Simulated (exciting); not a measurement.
Two BSE runs for the O K edge of KClO3, space group R3m. Run A: exciting, all-electron LAPW+lo, PBEsol, exchange and screened direct term (singlet BSE), 3×3×3 shifted k points, 36 conduction bands, |G+q| up to 3 bohr⁻¹, full RPA screening with nempty = 65, Lorentzian half width 0.45 eV. Run B has a fault in its input.

Energy from the Kohn–Sham onset, core level to the lowest empty state found on the meshes used; one zero for both, scaled to A's maximum:

| E (eV) | A | B |
| --- | --- | --- |
| -10.0 | 0.01 | 0.01 |
| -9.5 | 0.01 | 0.01 |
| -9.0 | 0.02 | 0.01 |
| -8.5 | 0.02 | 0.01 |
| -8.0 | 0.03 | 0.02 |
| -7.5 | 0.04 | 0.02 |
| -7.0 | 0.05 | 0.03 |
| -6.5 | 0.08 | 0.04 |
| -6.0 | 0.15 | 0.06 |
| -5.5 | 0.33 | 0.09 |
| -5.0 | 0.86 | 0.16 |
| -4.5 | 0.80 | 0.38 |
| -4.0 | 0.68 | 0.94 |
| -3.5 | 0.58 | 0.71 |
| -3.0 | 0.36 | 0.64 |
| -2.5 | 0.17 | 0.57 |
| -2.0 | 0.11 | 0.32 |
| -1.5 | 0.13 | 0.15 |
| -1.0 | 0.16 | 0.11 |
| -0.5 | 0.17 | 0.14 |
| 0.0 | 0.20 | 0.17 |
| 0.5 | 0.18 | 0.17 |
| 1.0 | 0.16 | 0.20 |
| 1.5 | 0.19 | 0.18 |
| 2.0 | 0.25 | 0.16 |
| 2.5 | 0.24 | 0.19 |
| 3.0 | 0.26 | 0.24 |
| 3.5 | 0.20 | 0.22 |
| 4.0 | 0.15 | 0.24 |
| 4.5 | 0.17 | 0.18 |
| 5.0 | 0.24 | 0.13 |
| 5.5 | 0.23 | 0.14 |
| 6.0 | 0.17 | 0.19 |
| 6.5 | 0.15 | 0.20 |
| 7.0 | 0.14 | 0.18 |
| 7.5 | 0.16 | 0.17 |
| 8.0 | 0.15 | 0.16 |
| 8.5 | 0.12 | 0.17 |
| 9.0 | 0.11 | 0.16 |
| 9.5 | 0.10 | 0.13 |
| 10.0 | 0.10 | 0.11 |
| 10.5 | 0.09 | 0.10 |
| 11.0 | 0.09 | 0.09 |
| 11.5 | 0.10 | 0.09 |
| 12.0 | 0.10 | 0.08 |
| 12.5 | 0.10 | 0.09 |
| 13.0 | 0.11 | 0.10 |
| 13.5 | 0.11 | 0.10 |
| 14.0 | 0.12 | 0.10 |
| 14.5 | 0.13 | 0.10 |
| 15.0 | 0.13 | 0.11 |
| 15.5 | 0.14 | 0.11 |
| 16.0 | 0.14 | 0.11 |
| 16.5 | 0.12 | 0.11 |
| 17.0 | 0.11 | 0.13 |
| 17.5 | 0.11 | 0.13 |
| 18.0 | 0.10 | 0.12 |
| 18.5 | 0.09 | 0.11 |
| 19.0 | 0.09 | 0.11 |

Q: What most likely went wrong in run B?

The basis cutoff rgkmax is far too low (basis cutoff rgkmax from 7 to 4.5). Against run A the r.m.s. difference is 59 %. Moving the earlier curve by +0.9 eV leaves 7 %. The highest maximum lies at -3.9 eV (1.00), against -4.8 eV (1.00). The first bright state moves from -4.83 to -3.90 eV. The lowest bare transition of this run lies at 0.93 eV, against 0.00. A small basis shifts bands and core levels against each other. Other settings could leave a like mark; this is the change that was made.

Wall times in the study that this comes from, which may hold more runs than are used here (exciting, PBEsol, LAPW, KClO3, 5 atoms, k-mesh 3×3×3), on shared hosts:

| run | empty bands | hardware | runs | wall time |
| --- | --- | --- | --- | --- |
| SCF | – | 2 MPI ranks of Arm Neoverse V1 | 2 | 4.6 to 4.9 min each |
| core-level BSE | 36 | 2 MPI ranks of Arm Neoverse V1 | 1 | 19 min |
| independent-particle core spectrum, from stored matrix elements | 36 | 2 threads of Arm Neoverse V1 | 1 | 1.5 s |
| core-level BSE without the direct term, from stored matrix elements | 36 | 2 threads of Arm Neoverse V1 | 1 | 9 s |
| core-level BSE without exchange, from stored matrix elements | 36 | 2 threads of Arm Neoverse V1 | 1 | 9 s |
| core-level BSE, from stored matrix elements | 36 | 2 threads of Arm Neoverse V1 | 1 | 9 s |
| core-level BSE (altered settings) | 36 | 2 MPI ranks of Arm Neoverse V1 | 2 | 4.2 to 14 min each |
| SCF (altered settings) | – | 2 MPI ranks of Arm Neoverse V1 | 1 | 39 s |

Each time is that of one step. Some steps read the files of earlier runs, which need not all be listed here.

[Hosts, paths, dates, database ids (printed as entryN), source tags and the programs' standing remarks are cut or masked in the printed files.]
